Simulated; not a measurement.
## CdF2 (model structure): what the settings do to the optical spectrum

How far do the settings move the optical read-outs of CdF2 (model structure)? The structure is a model built here, which may or may not match a known phase.

Main program and level: unnamed code; DFT, PBE, plane-wave PAW, default files, scalar-relativistic, independent-particle optical response without local fields.

## Step 1: The starting structure

The cell holds 3 atoms: 1 Cd and 2 F. Its edges and angles: a = 3.157 Å, b = 3.155 Å, c = 28.128 Å, α = 90.0°, β = 90.0°, γ = 89.9°. All Cl replaced by F in a single layer of CdCl2. Vacuum lies along c. The height across the vacuum is the one that the program set for its solve, not the one typed.

## Step 2: Relaxation

The structure was built or cut out here, so it is relaxed before any spectrum is computed.

This step: DFT, PBE, plane-wave PAW, default files, scalar-relativistic, relaxation.

input.yaml reads:

```yaml
crystal:
  lattice:
    - [3.15743456, 0.0, 0.0]
    - [0.00502785, 3.15497897, 0.0]
    - [0.0, 0.0, 18.82076046]
  atoms:
    - { symbol: Cd, position: [0.00858746, 0.49800599, 0.50009281] }
    - { symbol: F, position: [0.0, 0.0, 0.44250487] }
    - { symbol: F, position: [0.50758646, 0.51474692, 0.55749513] }
  periodic: [true, true, false]
kpoints:
  mp_grid: { grid: [8, 8, 1] }
scf:
  occupations: { method: fermi_dirac, width: 0.05 }
hamiltonian:
  xc: pbe
  pseudopotentials: { kind: paw }
output:
  forces: true
  stress: true
relax:
  f_tol: 0.02
  max_steps: 50
  cell: {}
```

On the command line:

```
dft run input.yaml --threads 4 --pin off --max-ram 8192MiB --backend cpu --events-out ev --progress --plain --runs-dir out
```

Numbers of over 12 decimals in the logs are rounded to 6 here.

Output:

```text
[...]
F+E_penalty+E_count = -9871.95630127 eV   max|allowed force component| = 2.192e-3 eV/Å   (the final SCF, on the basis selected at the relaxed cell)
  cell:  # Å, volume = 307.4136 Å³
    - [3.431425, 0.914834, 0]
    - [0.919586, 3.430121, 0]
    - [0, 0, 28.128408]
  atoms:
    - { symbol: Cd, position: [0.172070, 0.337592, 0.334577] }
    - { symbol: F, position: [-0.161272, 0.00423396, 0.299198] }
    - { symbol: F, position: [0.505376, 0.670927, 0.369940] }
[key lines of the parts left out:]
SCF converged after 6 iterations
Free energy (F): -9871.956301 eV
Fermi energy:    -6.789319 eV
P = ½ c Tr σ = 0.0104 N/m
```

It took 2 min on 4 threads of Intel Xeon Platinum 8259CL at 2.50GHz (Skylake/Cascade Lake), shared host; peak memory 0.86 GiB; 7.4 min of CPU time.

With the open boundary the program solves in a cell lengthened to 28.1 Å along the normal; volumes below are of that cell.

Step by step (22 of 28):

```csv
step,energy less that of the first step (eV),largest force component (eV/Å),volume (Å³)
1,0.0000,4.4510,280.21
2,-1.3927,1.2532,308.22
4,-1.6475,0.1192,341.77
5,-1.6502,0.1652,341.79
6,-1.6643,0.0638,337.07
7,-1.6773,0.2407,327.07
9,-1.8095,0.3200,297.86
10,-1.8967,0.3084,283.63
11,-1.9720,0.4330,271.65
13,-2.0253,0.0163,279.89
14,-2.0253,0.0006,280.11
15*,-2.1708,0.0079,280.11
16,-2.2666,0.0418,286.92
18,-2.3280,0.1827,302.05
19,-2.3369,0.0093,298.99
20,-2.3370,0.0003,299.00
22,-2.3997,0.0499,306.38
23,-2.4008,0.0019,306.48
24,-2.4005,0.0018,307.02
25,-2.4006,0.0003,306.89
27,-2.4074,0.0022,307.41
28*,-2.4076,0.0022,307.41
```

Relaxation steps marked * repeat the geometry before them on a plane-wave basis chosen anew for their cell, so energy and pressure can jump there. Other such steps can lie between the rows shown.

```csv
cell as run,before,after,change
a (Å),3.157,3.551,+12.5 %
b (Å),3.155,3.551,+12.6 %
γ (°),89.91,60.06,-33.2 %
```

The atoms that moved most (Å, along periodic axes as changes of fractional coordinates times the final cell, across vacuum about the mean position):

```csv
atom,dx,dy,dz,length
Cd1,0.413,-0.401,-0.001,0.576
F2,-0.549,-0.133,0.088,0.572
F3,0.136,0.534,-0.087,0.558
```

The relaxed structure:

```
Cd F
1.0
     3.43143    0.91483    0.00000
     0.91959    3.43012    0.00000
     0.00000    0.00000   28.12841
Cd F
1 2
Direct
  0.17207 0.33759 0.33458
  0.83873 0.00423 0.29920
  0.50538 0.67093 0.36994
```

The relaxation ends with a largest force component of 0.0022 eV/Å.

## Step 3: Spectrum

With the density converged, the vertical transitions are summed over the zone.

This step: DFT, PBE, plane-wave PAW, default files, scalar-relativistic, independent-particle optical response without local fields.

input.yaml reads:

```yaml
crystal:
  lattice:
    - [3.4314250001, 0.9148337505, 0.0]
    - [0.919586417, 3.4301214125, 0.0]
    - [0.0, 0.0, 28.1284082774]
  atoms:
    - { symbol: Cd, position: [0.172069967, 0.3375915743, 0.3345768229] }
    - { symbol: F, position: [-0.161272087, 0.0042339623, 0.2991978191] }
    - { symbol: F, position: [0.50537604, 0.6709273734, 0.3699397227] }
  periodic: [true, true, false]
kpoints:
  mp_grid: { grid: [9, 9, 1] }
scf:
  occupations: { method: fixed }
hamiltonian:
  xc: pbe
  pseudopotentials: { kind: paw }
output:
  optics:
    e_range: [0, 15]
    de: 0.05
    sigma: 0.1
    nscf_kmesh: { grid: [16, 16, 1] }
    bands: { spectra_wanted_up_to: 15 }
```

Output:

```text
[...]
Crystal: 3 atoms, lattice volume = 307.414 Å³
Basis set: ecut = 420 eV, 5945 PW (Γ)
Bands: 21, of which v1, the nominal top of the filled ones, is band 17 counted from 1 (16 counted from 0)
[...]
k-points: 41 of 81 (time reversal used)
[...]
SCF 1 converged in 11 iterations: F = -9871.956471 eV  dr2 = 8.94e-13
[...]
SCF converged after 11 iterations
Free energy (F): -9871.956471 eV
[...]
Fermi energy:    -8.792397 eV
[...]
(head of the table of spectra)
# eps_inf(xx yy zz) = 1.276892 1.276896 1.222147
# eps_inf_bands = all
# eps_inf_summed_bands(xx yy zz) = 1.221317 1.221320 1.168086
# eps_inf_completed(xx yy zz) = 1.276892 1.276896 1.222147
# k_sum = mesh_cells
# eps2_relative_error = 0.0009
# eps_inf_relative_error = 0.0060
# f_sum_n_eff(xx yy zz) = 6.861812 6.861731 6.817364 of n_electrons = 34.000000
# f_sum_n_eff_momentum_only(xx yy zz) = 5.081214 5.081221 4.953563
# n_bands = 51
# n_bands_set_by = photon_energy
# valid_up_to_ev = 19.805273
# evaluated_top_ev = 123.500000
# all_electron_strengths = true
# band_completion = completed
# lanczos_steps = 9
# wanted_up_to_ev = 15.000000
# change_inside_cells = 0.0007 (estimated)
```

It took 1.9 min on 4 threads; peak memory 3.1 GiB.

Numbers from this step:

```
static polarisability along x                         : 0.6198 Å
onset (0.5 % absorbance, or the direct gap if higher) : 4.903 eV
strongest absorbance peak                             : 9.497 eV
peak absorbance                                       : 7.917 %
least direct gap on the mesh                          : 3.870 eV
bands summed                                          : 51
spectra valid up to                                   : 19.81 eV
program's estimate of the k-sum error in Im epsilon   : 0.09 %
electrons in the f-sum                                : 6.862
```

The absorbance of the free sheet, E ∥ x or y has structure finer than the step of the table below, so its rows give means over 0.5 eV, whole bins alone (the curve runs from 0 to 15 eV). Peaks (eV: height): 5.15: 2.90, 9.50: 7.92, 12.25: 5.12, 13.00: 4.09, 13.70: 4.60.

Absorbance of the free sheet, E ∥ x or y against photon energy; means over each step:

```csv
photon energy (eV),"absorbance of the free sheet, E ∥ x or y (%)"
3.5,3.2e-5
4.0,0.0547
4.5,0.215
5.0,1.58
5.5,2.48
6.0,2.22
6.5,2.03
7.0,1.91
7.5,2.69
8.0,2.59
8.5,2.80
9.0,4.14
9.5,6.37
10.0,2.63
10.5,2.30
11.0,2.09
11.5,2.96
12.0,3.89
12.5,3.92
13.0,3.46
13.5,3.56
14.0,3.63
14.5,4.32
```

## Step 4: Uniaxial strain, x +4.0 %

How does the response follow a deformation of the cell?

Changes to input.yaml since step 3:

```diff
@@ -2,4 +2,4 @@
   lattice:
-    - [3.4314250001, 0.9148337505, 0.0]
-    - [0.919586417, 3.4301214125, 0.0]
+    - [3.5686820001, 0.9148337505, 0.0]
+    - [0.9563698737, 3.4301214125, 0.0]
     - [0.0, 0.0, 28.1284082774]
@@ -11,3 +11,3 @@
 kpoints:
-  mp_grid: { grid: [9, 9, 1] }
+  mp_grid: { grid: [8, 9, 1] }
 scf:
```

Output:

```text
[...]
Crystal: 3 atoms, lattice volume = 319.710 Å³
Basis set: ecut = 420 eV, 6193 PW (Γ)
Bands: 21, of which v1, the nominal top of the filled ones, is band 17 counted from 1 (16 counted from 0)
[...]
k-points: 37 of 72 (time reversal used)
[...]
SCF 1 converged in 10 iterations: F = -9871.924386 eV  dr2 = 6.75e-12
[...]
SCF converged after 10 iterations
Free energy (F): -9871.924386 eV
[...]
Fermi energy:    -8.798449 eV
[...]
(head of the table of spectra)
# eps_inf(xx yy zz) = 1.281066 1.279408 1.220632
# eps_inf_bands = all
# eps_inf_summed_bands(xx yy zz) = 1.227391 1.225557 1.168324
# eps_inf_completed(xx yy zz) = 1.281066 1.279408 1.220632
# k_sum = mesh_cells
# eps2_relative_error = 0.0009
# eps_inf_relative_error = 0.0058
# f_sum_n_eff(xx yy zz) = 6.813799 6.798235 6.771171 of n_electrons = 34.000000
# f_sum_n_eff_momentum_only(xx yy zz) = 5.060023 5.063812 4.936031
# n_bands = 52
# n_bands_set_by = photon_energy
# valid_up_to_ev = 19.842064
# evaluated_top_ev = 123.400000
# all_electron_strengths = true
# band_completion = completed
# lanczos_steps = 9
# wanted_up_to_ev = 15.000000
# change_inside_cells = 0.0007 (estimated)
```

It took 1.8 min on 4 threads; peak memory 3.2 GiB.

Numbers from this step:

| Item | Value |
| --- | --- |
| static polarisability along x | 0.6291 Å |
| onset (0.5 % absorbance, or the direct gap if higher) | 4.632 eV |
| strongest absorbance peak | 14.66 eV |
| peak absorbance | 7.158 % |
| least direct gap on the mesh | 3.744 eV |
| bands summed | 52 |
| spectra valid up to | 19.84 eV |
| electrons in the f-sum | 6.814 |

The atoms keep their fractional positions in the strained cell; they aren't relaxed.

The static polarisability goes from 0.620 to 0.629 Å, the least direct gap goes from 3.87 to 3.74 eV and the onset goes from 4.90 to 4.63 eV, at about the same cost.

## Step 5: Results

```json
{
 "static polarisability along x": "0.620 Å",
 "onset (0.5 % absorbance, or the direct gap if higher)": "4.90 eV",
 "strongest absorbance peak": "9.50 eV",
 "peak absorbance": "7.92 %"
}
```

The static polarisability moves in “uniaxial strain, x +4.0 %” (+2 %). The absorbance passes 0.5 % only at 4.90 eV, 1.03 eV above the least direct gap: the lowest transitions are weak or forbidden for this polarisation, or few states take part. Excitons and phonon-assisted transitions are missing, and so are local fields; PBE gaps are as a rule too small, which pulls the onset down and the polarisability up. In the base run ε includes the program's bounded estimate of what the bands above those summed add. In the base run the cell is 28.1 Å high, and the in-plane polarisability is (ε − 1) times that height over 4π; a run in another cell uses its own height.

[Logs are printed without paths, hosts, clocks, repeated set-up lines and the standing remarks that a program may print on its own settings, such as how far it seeks lower states.]

[Hosts, paths, dates, database ids (printed as entryN), source tags and the programs' standing remarks are cut or masked in the printed files.]
